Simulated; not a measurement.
# The hydrogen on a lattice site H_O in SnO2 (P4_2/mnm) at charge −1, part 2 of 2

How does the lattice of SnO2 (P4_2/mnm) respond to H_O at charge −1, and which states lie at the filling edge? The model is a cell of 72 host atoms with 1 O taken out and 1 H put in.

Plane-wave PAW DFT, r2SCAN; relaxation and single points of a defect supercell at fixed charge in a uniform background.

So far: The starting structure; Relaxation, r2SCAN.

### Step 3. Levels and charges at this geometry

Level of this step: plane-wave PAW DFT, r2SCAN; single point of a charged defect supercell on the structure relaxed with r2SCAN; PAW set soft_1.

Defect states can disperse in a cell of this size, so the energy is taken again at a 2×2×2 shifted mesh, on the relaxed structure. This run also reports how far each state near the gap is spread.

The sampling is now a 2×2×2 shifted mesh.

The input, qm1.point/input.yaml:

```yaml
crystal:
  checkpoint: "../qm1.relax.run"
  host: checkpoint
total_charge: -1
basis:
  ecutwfc: 500
  xc_grid: 2
hamiltonian:
  xc: r2scan
  pseudopotentials: { kind: paw, paw: { folder: soft_1 } }
kpoints:
  mp_grid: { grid: [2, 2, 2], shift: [0.5, 0.5, 0.5] }
scf:
  occupations: { method: fermi_dirac, width: 0.01 }
  max_iter: 100
output:
  forces: true
  eigenvalues: true
  charged_corrections:
    epsilon: [4.6, 4.6, 4.91]
    static_epsilon: [13.48, 13.48, 10.42]
    defect_position: [0.402971, 0.597029, 0.5]
  eigenstates: { localisation: true }
  populations: true
  band_densities: [{ bands: [v1, v1] }, { bands: [c1, c1] }]
  write_density: true
  write_potential: true
  volumetric_format: npy
  elf: true
checkpoint:
  read: "../qm1.relax.run"
  write: "../qm1.point.run"
  compress: false
  write_wavefunctions: false
  write_every: 100000
```

Launch:

```bash
dft run input.yaml --threads 4 --pin off --max-ram 15073MiB --backend cpu --events-out ev --progress --plain --runs-dir out
```

Numbers of over 12 decimals in the logs are rounded to 6 here.

Log:

```text
[...]
crystal.checkpoint: the structure is that of <dir>, a `relax` run, at its step 9: its result, under r2scan at a charge of -1 e; 72 atoms read, 0 with a starting moment; crystal.structure_sha256 for this input is
[...]
Crystal: 72 atoms, lattice volume = 869.415 Å³
Basis set: ecut = 500 eV, 22119 PW (Γ), exchange–correlation on 144×144×144 points (8 copies of the dense FFT grid, shifted against one another)
Bands: 382, of which v1, the nominal top of the filled ones, is band 310 counted from 1 (309 counted from 0)
Symmetry: 1 space group operations
[...]
k-points: 4 of 8 (time reversal used)
[...]
SCF iter   7: F=-171664.131864 eV  HF=-171664.131864 eV  |F-HF|=4.37e-10  |Δ(HF+E_count)|=   4.89e-9  Δρ=2.59e-6  dr2=4.96e-8  dr2_τ=3.76e-9  ethr=1.61e-11  ⟨swp⟩=12.5  Hψ=11850  notcnv=0
SCF 1 converged in 7 iterations: F = -171664.131864 eV  dr2 = 4.96e-8
[...]
SCF converged after 7 iterations
Free energy (F): -171664.131864 eV
[...]
Internal energy: -171664.131864 eV  (E = F + TS)
E sigma→0 (E₀):  -171664.131864 eV
Fermi energy:    12.180136 eV
[...]
--- Forces (eV/Å), atoms counted from 1 ---
  atom   1  Sn     0.01173577     0.02178565     0.02504579
  atom   2  Sn     0.01262519    -0.01042656    -0.00249815
  [... 22 atoms left out ...]
  atom  25  Sn     0.07923804    -0.07336144     0.00037007
  [... 2 atoms left out ...]
  atom  28  H     -0.05453271     0.03968190    -0.00147579
  atom  29  O     -0.07995270    -0.03365226    -0.10693911
  atom  30  O      0.04293813     0.06599961    -0.16099004
  [... 4 atoms left out ...]
  atom  35  O     -0.06025715    -0.04341563     0.15899654
  atom  36  O      0.02551836     0.08707570     0.11022918
  [... 8 atoms left out ...]
  atom  45  O      0.06381631    -0.06339305     0.00370490
  [... 16 atoms left out ...]
  atom  62  Sn    -0.03569651     0.02840756     0.04028541
  [... 5 atoms left out ...]
  atom  68  Sn    -0.01722458     0.03044169    -0.04505572
  [... 2 atoms left out ...]
  atom  71  O      0.10327414     0.03252755     0.06931053
  [... 1 atom left out ...]
  max |Σ_I F_I| component: 3.40e-4 eV/Å
[...]
F Makov-Payne    = n/a  (the rows are of the electrons' constant alone; dft place-levels tells what screens the charge)
[...]
--- Band table (eV) ---
[...]
[... further k-points left out ...]
--- Löwdin populations: 72 sites ---
  site symbol       q [e]
     0     Sn     12.1957
     1     Sn     12.1939
  [... 22 atoms left out ...]
    24     Sn     12.2541
  [... 2 atoms left out ...]
    27      H      1.2909
    28      O      6.8637
    29      O      6.8640
  [... 4 atoms left out ...]
    34      O      6.8641
    35      O      6.8638
  [... 8 atoms left out ...]
    44      O      6.8582
  [... 16 atoms left out ...]
    61     Sn     12.2581
  [... 5 atoms left out ...]
    67     Sn     12.2593
  [... 2 atoms left out ...]
    70      O      6.8673
  [... 1 atom left out ...]
  spilling = 0.005029 (of n_electrons = 620.000000)
--- Band densities, each state counted as filled ---
  window                                       electrons  max residual (eV)  cut levels
  bands: [v1, v1]                               2.000000             3.0e-9           0
  bands: [c1, c1]                               2.000000             1.4e-4           0
```

It took 2.8 min on 4 threads of Arm Neoverse V2, shared host; peak memory 7.1 GiB.

The column dr2 measures how far the density is from self-consistency, as an energy; F and HF (Harris–Foulkes) agree once it is small.

Under r2SCAN at a 2×2×2 shifted mesh the largest force component on this structure is 0.16 eV/Å, so it isn't at rest in these settings.

From eigenstates.tsv, first k-point; energies on the run's zero. The participation number counts the atoms that a state is spread over, of 72; bands count from 0.

| spin | band | energy (eV) | occupation | participation | largest share on | share |
| --- | --- | --- | --- | --- | --- | --- |
| both | 304 | 8.294 | 2.00 | 32.8 | O63 | 0.06 |
| both | 305 | 8.351 | 2.00 | 29.5 | O5 | 0.07 |
| both | 306 | 8.358 | 2.00 | 32.4 | O41 | 0.06 |
| both | 307 | 8.379 | 2.00 | 34.3 | O57 | 0.06 |
| both | 308 | 8.686 | 2.00 | 45.4 | O69 | 0.03 |
| both | 309 | 11.796 | 2.00 | 68.8 | Sn1 | 0.02 |
| both | 310 | 12.562 | 0.00 | 22.2 | Sn25 | 0.14 |
| both | 311 | 12.817 | 0.00 | 18.7 | Sn62 | 0.12 |
| both | 312 | 13.462 | 0.00 | 63.1 | Sn62 | 0.03 |
| both | 313 | 13.668 | 0.00 | 63.9 | Sn2 | 0.03 |
| both | 314 | 13.787 | 0.00 | 57.6 | H28 | 0.04 |

Under r2SCAN at the first k-point of a 2×2×2 shifted mesh, the highest filled state is spread over 69 of 72 atoms, and the lowest empty one, 0.77 eV above it, is spread over 22 of 72 atoms.

Valence electrons by atom (Löwdin), nearest atoms first, with the excess over far atoms of the same element, which can also hold differences between inequivalent host sites (the log counts sites from 0):

| atom | distance from the centre (Å) | electrons | excess |
| --- | --- | --- | --- |
| H28 | 0.02 | 1.291 | - |
| Sn68 | 2.12 | 12.259 | 0.068 |
| Sn62 | 2.13 | 12.258 | 0.067 |
| Sn25 | 2.14 | 12.254 | 0.063 |
| O45 | 2.58 | 6.858 | -0.011 |
| O36 | 2.85 | 6.864 | -0.005 |
| O35 | 2.85 | 6.864 | -0.005 |
| O29 | 2.86 | 6.864 | -0.005 |

Smooth density of the highest filled band in the ab plane at fractional z = 0.500, through the centre, with atoms of Sn and O and H within 0.45 Å of it.

Ten even steps from '_' (-0.33 × 1e-2 Å⁻³) to '@' (3.65 × 1e-2 Å⁻³), each cell a mean:
```
__..::....______________........::..______________....
__--##++..__..............__..**%%--..__............__
..--**==................____..==**--................__
__..........::::::......______..........::::........__
______..........::::....__________..........::......__
____....::..____..::....________....::______::::....__
____....::......::::::....______....::..__..::....____
____......::::::----::::....____....::::::::........__
____........::::::--++++::....__................----..
__................--%%@@==....................--##**..
__....________....::--==::......______________::==--..
....______________............__________________..____
....::....__________........__......______________....
..--##==..____....__......__..--**--..__..............
..--##++................____..==##--................__
__..::::....::::::......____....::......::::........__
______..........::::....__________..........::......__
____....::..____..::....________....::______::::....__
____....::..____..::..________......::..__..::....____
____......::::::........______......::::::::........__
____................::--::____................::----..
__..............__::++%%==..__................--%%##::
__....____________..----..__......____________::==--..
..________________________....__________________....__
```
Columns run along a (9.5 Å), rows up along b (9.5 Å). Atoms in or near the plane, at fractional coordinates: Sn at (0.25, 0.25), O at (0.10, 0.40), O at (0.40, 0.10), Sn at (0.24, 0.76), O at (0.10, 0.91), H at (0.40, 0.60), Sn at (0.75, 0.25), O at (0.59, 0.41), O at (0.90, 0.10), Sn at (0.75, 0.75), O at (0.60, 0.90), O at (0.90, 0.60).

Smooth density of the lowest empty band in the ab plane at fractional z = 0.500, through the centre, with atoms of Sn and O and H within 0.45 Å of it.

Values in Å⁻³, 13 rows by 16 columns, each cell a mean:
```
0.00 0.00 0.00 0.00 0.00 0.00 0.00 0.00 0.00 0.01 0.00 0.00 0.00 0.00 0.00 0.00
0.00 0.02 0.01 0.00 0.01 0.01 0.00 0.00 0.00 0.01 0.01 0.00 0.00 0.00 0.00 0.00
0.00 0.00 0.00 0.00 0.01 0.04 0.01 0.00 0.00 0.00 0.00 0.00 0.00 0.00 0.00 0.00
0.00 0.00 0.02 0.02 0.02 0.08 0.03 0.00 0.00 0.00 0.00 0.00 0.00 0.00 0.00 0.00
0.00 0.00 0.01 0.03 0.07 0.07 0.02 0.00 0.00 0.00 0.00 0.00 0.00 0.00 0.00 0.00
0.00 0.00 0.00 0.01 0.01 0.01 0.01 0.02 0.01 0.00 0.00 0.00 0.00 0.00 0.01 0.00
0.00 0.00 0.00 0.00 0.00 0.00 0.01 0.02 0.01 0.01 0.00 0.00 0.00 0.00 0.00 0.00
0.00 0.02 0.00 0.00 0.00 0.00 0.00 0.00 0.01 0.10 0.01 0.00 0.00 0.00 0.00 0.00
0.00 0.00 0.00 0.00 0.00 0.00 0.00 0.00 0.00 0.00 0.01 0.01 0.01 0.00 0.00 0.00
0.00 0.00 0.00 0.00 0.00 0.00 0.00 0.00 0.00 0.00 0.01 0.00 0.00 0.00 0.00 0.00
0.00 0.00 0.00 0.00 0.00 0.00 0.00 0.00 0.00 0.00 0.00 0.00 0.00 0.00 0.00 0.00
0.00 0.00 0.00 0.00 0.00 0.00 0.01 0.00 0.00 0.00 0.00 0.00 0.00 0.00 0.01 0.00
0.00 0.00 0.00 0.00 0.00 0.00 0.00 0.00 0.00 0.00 0.00 0.00 0.00 0.00 0.00 0.00
```
Columns run along a (9.5 Å), rows up along b (9.5 Å). Atoms in or near the plane, at fractional coordinates: Sn at (0.25, 0.25), O at (0.10, 0.40), O at (0.40, 0.10), Sn at (0.24, 0.76), O at (0.10, 0.91), H at (0.40, 0.60), Sn at (0.75, 0.25), O at (0.59, 0.41), O at (0.90, 0.10), Sn at (0.75, 0.75), O at (0.60, 0.90), O at (0.90, 0.60).

Valence density in the ab plane at fractional z = 0.500, through the centre, with atoms of Sn and O and H within 0.45 Å of it. It is the smooth field of the valence electrons, not physical close to the nuclei.

Values in units of 1e0 e/Å³, 13 rows by 16 columns, each cell a mean:
```
0.8 3.5 1.8 0.2 0.0 0.1 0.1 0.1 0.7 3.3 1.9 0.2 0.0 0.1 0.1 0.2
1.0 4.7 2.4 0.5 0.3 0.1 0.1 0.1 0.9 4.7 2.7 0.5 0.3 0.1 0.1 0.1
0.1 0.4 0.7 4.8 5.5 0.8 0.1 0.0 0.1 0.4 0.6 3.7 5.5 1.0 0.1 0.0
0.0 0.1 0.5 5.3 6.3 0.9 0.1 0.0 0.0 0.1 0.4 4.9 7.3 1.4 0.3 0.1
0.2 0.1 0.1 0.4 0.4 0.3 0.6 0.3 0.1 0.1 0.1 0.4 0.6 1.1 3.7 1.6
0.2 0.1 0.1 0.0 0.1 0.2 0.9 0.4 0.1 0.1 0.1 0.1 0.1 1.2 4.8 2.0
0.3 0.9 0.5 0.1 0.0 0.1 0.1 0.2 0.4 1.0 0.6 0.1 0.0 0.2 0.4 0.3
1.2 5.8 2.9 0.3 0.1 0.1 0.1 0.1 1.3 6.0 2.8 0.3 0.1 0.1 0.1 0.1
0.5 2.1 1.3 1.2 1.4 0.3 0.1 0.1 0.5 1.8 1.1 1.2 1.5 0.3 0.1 0.1
0.1 0.1 0.6 6.4 8.7 1.4 0.1 0.0 0.1 0.1 0.5 6.2 8.8 1.5 0.1 0.0
0.1 0.1 0.3 2.2 3.1 0.9 1.1 0.5 0.1 0.1 0.2 2.1 3.0 0.9 1.1 0.5
0.2 0.1 0.1 0.1 0.2 1.6 6.1 2.4 0.2 0.1 0.1 0.1 0.2 1.6 6.1 2.4
0.2 0.2 0.1 0.0 0.1 0.6 1.9 0.9 0.2 0.2 0.1 0.0 0.1 0.5 1.8 0.8
```
Columns run along a (9.5 Å), rows up along b (9.5 Å). Atoms in or near the plane, at fractional coordinates: Sn at (0.25, 0.25), O at (0.10, 0.40), O at (0.40, 0.10), Sn at (0.24, 0.76), O at (0.10, 0.91), H at (0.40, 0.60), Sn at (0.75, 0.25), O at (0.59, 0.41), O at (0.90, 0.10), Sn at (0.75, 0.75), O at (0.60, 0.90), O at (0.90, 0.60).

### Step 4. What came out

* charge: −1
* total moment: none, the run has no spin polarisation
* energy gained in the first finished relaxation of this state as set up: 1.94 eV, from the randomly displaced start
* largest displacement from the ideal sites: 0.08 Å
* neighbours of H28: Sn 2.11, Sn 2.12, Sn 2.15, O 2.56, O 2.85, O 2.86, O 2.86, O 2.86, O 2.87, O 2.87, O 2.87, O 2.87 Å
* move of H28 off its site: 0.01 Å
* highest filled state at the first k-point: spread over 69 of 72 atoms
* lowest empty state at the first k-point: 0.77 eV above it, spread over 22 of 72 atoms

**Reading.** At charge −1 the cell relaxes by 1.94 eV from its start (a figure that depends in part on that start) in its first finished relaxation; after the last one (r2SCAN) atoms stand up to 0.08 Å from the ideal sites; at the first k-point the highest filled state is spread over 69 of 72 atoms and the lowest empty one lies 0.77 eV above it. The energy fell by 1.936 eV from the randomly displaced start; against the sites as typed, Sn25 ends farthest off, by 0.08 Å, once the mean shift is taken out. What this leaves open: r2SCAN makes the gap too small and tends to spread out bound carriers; spin–orbit coupling, which can matter with heavy atoms, is left out; force components of up to 0.16 eV/Å remain in a run at the final settings.

[Logs are printed without paths, hosts, clocks, repeated set-up lines and the standing remarks that a program may print on its own settings, such as how far it seeks lower states.]

[Hosts, paths, dates, database ids (printed as entryN), source tags and the programs' standing remarks are cut or masked in the printed files.]

[A defect's name tells the site on which it was built; relaxed atoms can leave that site.]

[For some hosts the program warned that the k-mesh of the response run may be too coarse for force constants and the static dielectric constant; such warnings are not shown here.]
